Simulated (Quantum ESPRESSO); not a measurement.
# GaP: pressure against volume, fitted and tested on a withheld row

System: GaP, 1 Ga and 1 P in the cell, space group F-43m. From the study “GaP (F-43m): the optical phonon under strain”.

Method: DFT LDA, scalar-relativistic, plane waves, JTH PAW pseudopotentials (Quantum ESPRESSO 7.5). Settings shared by all rows: cutoff 60 Ry, 8×8×8 k-mesh, fixed occupations, SCF threshold 1.00e-12 Ry. Runs of the series that gave no result are left out: uni-0.01-ph (refused).

Each row is one run; the cell is scaled evenly and the fractional positions agree within 0.0002.

The table, with one value held back (times on 4 MPI ranks of Arm Neoverse V1, shared host):

```tsv
volume (Å³/atom)	pressure (GPa)	time
18.405	6.44	6.8 s
18.993	?	6.8 s
19.58	0.03	7 s
20.168	-2.46	7.1 s
20.755	-4.58	7.8 s
```

Q: Choose a law, fit it, and give the withheld pressure (volume = 18.993 Å³/atom).

**Law.** The bulk modulus is B = −dP/d ln V, and it changes with volume, so the pressure is fitted as a parabola in u = ln(V/19.58). In symbols, P = c0 + c1 u + c2 u², with pressure in GPa.

**Fit.** Least squares on 4 rows gives c0 = 0.040079, c1 = -90.923 and c2 = 201.429.

```tsv
volume (Å³/atom)	u	computed	fit	computed − fit
18.405	-0.061886	6.44	6.438	0.002
19.58	0	0.03	0.040	-0.010
20.168	0.029589	-2.46	-2.474	0.014
20.755	0.058279	-4.58	-4.575	-0.005
```

At V = 19.58, where u = 0, the slope gives B = −dP/d ln V = 90.9 GPa. The fit crosses zero pressure at u = 4.4e-4, V = 19.59 Å³/atom.

**Prediction.** At volume = 18.993 Å³/atom, u = -0.030438, so the law predicts 2.994 GPa. The computed value is 2.98 GPa, 0.014 below the prediction (0.5 % of it). The row lies between fitted rows, so this is an interpolation.

[Host names and launcher messages were left out of these logs when they were recorded.]

[Logs are printed without paths, hosts, clocks, repeated set-up lines and the standing remarks that a program may print on its own settings, such as how far it seeks lower states.]

[Hosts, paths, dates, database ids (printed as entryN), source tags and the programs' standing remarks are cut or masked in the printed files.]
